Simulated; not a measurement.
# Doping YCu (Pm-3m) with electrons and holes, part 2 of 2

Wanted: the effect of band filling on phonon scattering in YCu (Pm-3m).

DFT PBEsol, scalar-relativistic, plane waves, PAW; PAW set soft_1.

So far, log mean phonon energy ħω_log (meV): step 3 (coupling and resistivity: q 2×2×2, k 6×6×6, scattering …) 11.2; step 4 (added electrons per cell -0.2) 9.70; step 5 (added electrons per cell 0.2) 9.31. The relaxed cell has a = 3.423 Å (conventional setting).

### 6. Resistivity: 0.4 holes added a cell on a uniform background

Input file input.yaml:

```yaml
crystal:
  lattice:
    - [3.4226369354, 0.0, 0.0]
    - [0.0, 3.4226369354, 0.0]
    - [0.0, 0.0, 3.4226369354]
  atoms:
    - { symbol: "Y", position: [0.0, 0.0, 0.0] }
    - { symbol: Cu, position: [0.5, 0.5, 0.5] }
total_charge: 0.4
kpoints:
  mp_grid: { grid: [6, 6, 6] }
hamiltonian:
  xc: pbesol
  pseudopotentials: { kind: paw, paw: { folder: soft_1 }, xc_functional: pbe }
scf:
  occupations: { method: methfessel_paxton, width: 0.2 }
output:
  eigenvalues: true
phonons:
  method: dfpt
  qmesh: [2, 2, 2]
  temperatures: { t_max: 1000, t_step: 50 }
  qpath:
    path:
      - [[0.0, 0.0, 0.0], [0.0, 0.5, 0.0], [0.5, 0.5, 0.0], [0.0, 0.0, 0.0], [0.5, 0.5, 0.5], [0.0, 0.5, 0.0]]
      - [[0.5, 0.5, 0.5], [0.5, 0.5, 0.0]]
    npoints: 10
  electrical_resistivity:
    mesh: [12, 12, 12]
    temperatures: [20.0, 50.0, 77.0, 100.0, 150.0, 200.0, 300.0, 400.0, 600.0, 800.0]
```

On the command line:

```console
$ dft run input.yaml --threads 4 --pin off --max-ram 12288MiB --backend cpu --events-out ev --progress --plain --runs-dir out
```

Wall time 28 s (4 threads of Arm Neoverse V2, shared host); peak memory 0.68 GiB.

This step gave:

```yaml
zero_point_energy: 0.03996 eV/cell
highest_frequency_solved_or_plainly_interpolated: 169.9 cm⁻¹
debye_temperature_second_moment: 212 K
resistivity_at_300_k: 16.28 μΩ cm
coupling_constant_lambda: 0.4666
density_of_states_at_the_fermi_level: 0.7106 states/eV a spin and cell
log_mean_phonon_energy_omega_log: 10.32 meV
transport_coupling_constant_lambda_tr: 0.4793, 0.4793, 0.4793 (xx, yy, zz)
drude_plasma_energy: 5.846, 5.846, 5.846 eV (xx, yy, zz)
resistivity_times_mean_free_path: 9.055, 9.055, 9.055 × 10⁻¹⁶ Ω m² (xx, yy, zz)
second_moment_phonon_energy_omega: 12.35 meV, from the broadened α²F curve
coupling_lambda_by_branch: 0.132, 0.118, 0.0698, 0.0363, 0.0525, 0.0571 (branches by rank of frequency)
```

Phonon-limited, linearised Boltzmann equation on a 12x12x12 mesh. Resistivity, along x against temperature:

```csv
temperature (K),"resistivity, along x (μΩ cm)"
20,0.106
50,1.49
77,3.19
100,4.65
150,7.68
200,10.6
300,16.3
400,21.9
600,33.1
800,44.2
```

By its own test the run is not converged in the mesh. λ = 0.467 and 16.3 μΩ cm at 300 K, against 0.361 and 17.8 in the neutral cell (+29.1 % and -8.5 %). N(E_F) moves by +29.9 % and the coupling-weighted phonon energy by -6.8 %; λ goes as N/ω², which would give +49.6 % if the matrix elements stayed. By the run's own test λ moves by 17 % between its two finest scattering meshes.

### 7. Resistivity: 0.4 electrons added a cell on a uniform background

Changes to input.yaml since step 6:

```diff
@@ -8,3 +8,3 @@
     - { symbol: Cu, position: [0.5, 0.5, 0.5] }
-total_charge: 0.4
+total_charge: -0.4
 kpoints:
```

Run time: 15 s. Hardware: 4 threads; peak memory 0.59 GiB.

The run ended with an error.

The program's message: “electrical resistivity: the mode of lowest frequency at the wavevector [0.0000, -0.5000, -0.5000] is imaginary, -24.61 cm⁻¹ (written negative): the force constants describe an unstable lattice; relax …”

The run stops because a mode is imaginary on the scattering mesh, where no scattering rate is defined; denser k meshes, other smearings and, between solved wavevectors, finer q meshes show whether the instability is real.

### 8. Electron–phonon run: 0.1 holes added a cell on a uniform background

Changes to input.yaml since step 7:

```diff
@@ -8,3 +8,3 @@
     - { symbol: Cu, position: [0.5, 0.5, 0.5] }
-total_charge: -0.4
+total_charge: 0.1
 kpoints:
```

The job ended after 30 s (4 threads; peak memory 0.69 GiB).

Numbers from this step:

* zero point energy: 0.03982 eV/cell
* highest frequency, solved or plainly interpolated: 166.7 cm⁻¹
* Debye temperature (second moment): 211 K
* resistivity at 300 K: 18.39 μΩ cm
* coupling constant λ: 0.4058
* density of states at the Fermi level: 0.5673 states/eV a spin and cell
* log mean phonon energy ħω_log: 10.19 meV
* transport coupling constant λ_tr: 0.4368, 0.4368, 0.4368 (xx, yy, zz)
* Drude plasma energy: 5.224, 5.224, 5.224 eV (xx, yy, zz)
* resistivity times mean free path: 11.07, 11.07, 11.07 × 10⁻¹⁶ Ω m² (xx, yy, zz)
* second-moment phonon energy ħω₂: 12.34 meV, from the broadened α²F curve
* coupling λ by branch: 0.123, 0.1, 0.0543, 0.0302, 0.0449, 0.0532 (branches by rank of frequency)

The Eliashberg function α²F by phonon energy; read off at these points:

```csv
phonon energy (meV),α²F,α²F tr
1.0,0,0
2.0,2.9e-4,1.0e-4
3.0,0.00192,7.1e-4
4.0,0.00404,0.00178
5.0,0.0239,0.0194
6.0,0.0940,0.0992
7.0,0.264,0.309
7.5,0.305,0.361
8.0,0.236,0.261
9.0,0.158,0.166
10.0,0.122,0.130
11.0,0.106,0.114
12.0,0.116,0.122
13.0,0.0228,0.0257
14.0,0.0762,0.0900
15.0,0.104,0.111
16.0,0.0932,0.0933
16.9,0.153,0.148
17.0,0.153,0.144
18.0,0.0798,0.0821
19.0,0.194,0.188
20.0,0.308,0.333
20.3,0.559,0.640
20.4,0.556,0.645
```

By its own test the run is not converged in the mesh. λ = 0.406 and 18.4 μΩ cm at 300 K, against 0.361 and 17.8 in the neutral cell (+12.3 % and +3.4 %). N(E_F) moves by +3.7 % and the coupling-weighted phonon energy by -6.9 %; λ goes as N/ω², which would give +19.6 % if the matrix elements stayed. The run's own test puts 7 % between its two finest meshes on the component of the resistivity at 300 K that moves most, more than that change; on the next coarser mesh the mean ρ changes by +9.6 % between the two runs, against +3.4 % on the finest.

### 9. Electron–phonon run: 0.1 electrons added a cell on a uniform background

Changes to input.yaml since step 8:

```diff
@@ -8,3 +8,3 @@
     - { symbol: Cu, position: [0.5, 0.5, 0.5] }
-total_charge: 0.1
+total_charge: -0.1
 kpoints:
```

Run time: 28 s. Hardware: 4 threads; peak memory 0.68 GiB.

This step gave:

```
zero point energy                                 : 0.04052 eV/cell
highest frequency, solved or plainly interpolated : 172.0 cm⁻¹
Debye temperature (second moment)                 : 213 K
resistivity at 300 K                              : 20.26 μΩ cm
coupling constant λ                               : 0.3829
density of states at the Fermi level              : 0.542 states/eV a spin and cell
log mean phonon energy ħω_log                     : 10.94 meV
transport coupling constant λ_tr                  : 0.4239, 0.4239, 0.4239 (xx, yy, zz)
Drude plasma energy                               : 4.9, 4.9, 4.9 eV (xx, yy, zz)
resistivity times mean free path                  : 12.01, 12.01, 12.01 × 10⁻¹⁶ Ω m² (xx, yy, zz)
second-moment phonon energy ħω₂                   : 13 meV, from the broadened α²F curve
coupling λ by branch                              : 0.114, 0.0821, 0.0492, 0.0292, 0.048, 0.0604 (branches by rank of frequency)
```

Some points of the scattering mesh along the symmetry lines, up to three branches each (those of largest λ), at most 39 rows; the frequencies are those of the scattering step, which can differ from the solved and plainly interpolated ones; single rows converge slowly. Mode couplings:

```csv
q1,q2,q3,branch,ħω (meV),λ_q,half width (meV)
0,0.3333,0,1,9.39,0.0205,0.00309
0,0.3333,0,3,12.03,0.0489,0.0121
0,0.3333,0,6,20.11,0.114,0.0783
0.1667,0.5,0,1,10.27,0.124,0.0224
0.1667,0.5,0,5,14.97,0.0823,0.0314
0.1667,0.5,0,6,20.83,0.0858,0.0634
0.5,0.5,0,1,3.56,0.797,0.0172
0.5,0.5,0,2,3.56,0.797,0.0172
0.5,0.5,0,5,19.08,0.104,0.0643
0.1667,0.1667,0,1,6.44,0.0375,0.00265
0.1667,0.1667,0,3,9.97,0.0586,0.00993
0.1667,0.1667,0,4,17.15,0.0565,0.0283
0.25,0.25,0.25,1,9.64,0.0528,0.00834
0.25,0.25,0.25,5,17.64,0.054,0.0286
0.25,0.25,0.25,6,17.64,0.054,0.0286
0.4167,0.5,0.4167,1,10.35,0.19,0.0346
0.4167,0.5,0.4167,2,10.78,0.173,0.0343
0.4167,0.5,0.4167,3,10.98,0.111,0.0229
0.0833,0.5,0.0833,1,10.76,0.0816,0.0161
0.0833,0.5,0.0833,3,13.79,0.091,0.0294
0.0833,0.5,0.0833,6,21.09,0.0628,0.0476
0.5,0.5,0.3333,1,9.68,0.186,0.0296
0.5,0.5,0.3333,2,9.68,0.186,0.0296
0.5,0.5,0.3333,3,11.72,0.0766,0.0179
0.5,0.5,0,1,3.56,0.797,0.0172
0.5,0.5,0,2,3.56,0.797,0.0172
0.5,0.5,0,5,19.08,0.104,0.0643
```

By its own test the run is not converged in the mesh. λ = 0.383 and 20.3 μΩ cm at 300 K, against 0.361 and 17.8 in the neutral cell (+6.0 % and +13.9 %). The run's own test puts 15 % between its two finest meshes on the component of the resistivity at 300 K that moves most, more than that change; on the next coarser mesh the mean ρ changes by +10.2 % between the two runs, against +13.9 % on the finest. By the run's own test λ moves by 9 % between its two finest scattering meshes.

### 10. The variants together

Series, by row:

```csv
run,change,level of theory,method,q mesh or supercell,k mesh,scattering mesh,smearing,volume (Å³/atom),N(E_F) (states/eV/spin),lambda,omega_log (meV),rho 300 K (μΩ cm),core-minutes,wall (s)
b,-,"PBEsol, scalar-relativistic, PAW; PAW set soft_1",dfpt,2x2x2,6x6x6,12x12x12,methfessel_paxton 0.2,20.05,0.5469,0.3613,11.22,17.79,1.7,29
q+0.10,0.2 holes added a cell on a uniform background,"PBEsol, scalar-relativistic, PAW; PAW set soft_1",dfpt,2x2x2,6x6x6,12x12x12,methfessel_paxton 0.2,20.05,0.5885,0.434,9.704,17.97,1.8,29
q-0.10,0.2 electrons added a cell on a uniform background,"PBEsol, scalar-relativistic, PAW; PAW set soft_1",dfpt,2x2x2,6x6x6,12x12x12,methfessel_paxton 0.2,20.05,0.5717,0.4754,9.313,26.01,1.8,29
q+0.20,0.4 holes added a cell on a uniform background,"PBEsol, scalar-relativistic, PAW; PAW set soft_1",dfpt,2x2x2,6x6x6,12x12x12,methfessel_paxton 0.2,20.05,0.7106,0.4666,10.32,16.28,1.7,28
q+0.05,0.1 holes added a cell on a uniform background,"PBEsol, scalar-relativistic, PAW; PAW set soft_1",dfpt,2x2x2,6x6x6,12x12x12,methfessel_paxton 0.2,20.05,0.5673,0.4058,10.19,18.39,1.8,30
q-0.05,0.1 electrons added a cell on a uniform background,"PBEsol, scalar-relativistic, PAW; PAW set soft_1",dfpt,2x2x2,6x6x6,12x12x12,methfessel_paxton 0.2,20.05,0.542,0.3829,10.94,20.26,1.7,28
```

### 11. Results

```yaml
run: PBEsol, q 2×2×2, k 6×6×6, scattering 12×12×12
coupling_constant_lambda: 0.361
log_mean_phonon_energy_omega_log: 11.2 meV
states_at_the_fermi_level: 0.547 states/eV/spin/cell
resistivity_at_300_k: 17.8 μΩ cm
drude_plasma_energy: 5.04 eV
resistivity_times_mean_free_path: 11.6 × 10⁻¹⁶ Ω m²
change_between_its_two_finest_scattering_meshes: λ 3 %, resistivity at 300 K 12 %
time_of_that_run: 29 s
minus_0p4_electrons_a_cell_n_e_f_lambda_rho_300_k: 0.711 states/eV a spin, 0.467, 16.3 μΩ cm
minus_0p2_electrons_a_cell_n_e_f_lambda_rho_300_k: 0.589 states/eV a spin, 0.434, 18.0 μΩ cm
minus_0p1_electrons_a_cell_n_e_f_lambda_rho_300_k: 0.567 states/eV a spin, 0.406, 18.4 μΩ cm
plus_0_electrons_a_cell_n_e_f_lambda_rho_300_k: 0.547 states/eV a spin, 0.361, 17.8 μΩ cm
plus_0p1_electrons_a_cell_n_e_f_lambda_rho_300_k: 0.542 states/eV a spin, 0.383, 20.3 μΩ cm
plus_0p2_electrons_a_cell_n_e_f_lambda_rho_300_k: 0.572 states/eV a spin, 0.475, 26.0 μΩ cm
```

**Reading.** Over the 6 runs that ended, ρ(300 K) of YCu (Pm-3m) spans 16.3 to 26.0 μΩ cm and λ 0.361 to 0.475; the run with 0.2 electrons added a cell on a uniform background lies farthest from the median resistivity of 18.2 (+43 %). The cell is held at the neutral lattice, and the background stands in for dopants, which would also scatter. With +0.4 electrons a cell a mode turns imaginary on these meshes. The coupling is moderate (λ = 0.36), so phonons raise the electrons' mass at the Fermi surface by about 36 %. Values of ρ(T) under 50 K rest on the softest modes, mostly interpolated ones, and are the least sure of the table. The high-temperature form ρ = 2π k_B T λ_tr/(ħ ε₀ ω_p²) gives 18.6 μΩ cm along x at 300 K, against 17.8 from the Boltzmann equation. The three lowest branches give 64 % of λ. By the run's own test, which takes the component that moves most, the resistivity at 300 K moves by 12 % between its two finest scattering meshes, so it is not converged. In the run quoted no mode is imaginary at the wavevectors of the 2×2×2 mesh; another run of the session found or stopped at an imaginary mode. Only scattering by harmonic phonons counts; impurities, grain boundaries and thermal expansion are left out. The PAW files were made for PBE; under other functionals the run regenerates their frozen core.

[Logs are printed without paths, hosts, clocks, repeated set-up lines and the standing remarks that a program may print on its own settings, such as how far it seeks lower states.]

[Hosts, paths, dates, database ids (printed as entryN), source tags and the programs' standing remarks are cut or masked in the printed files.]
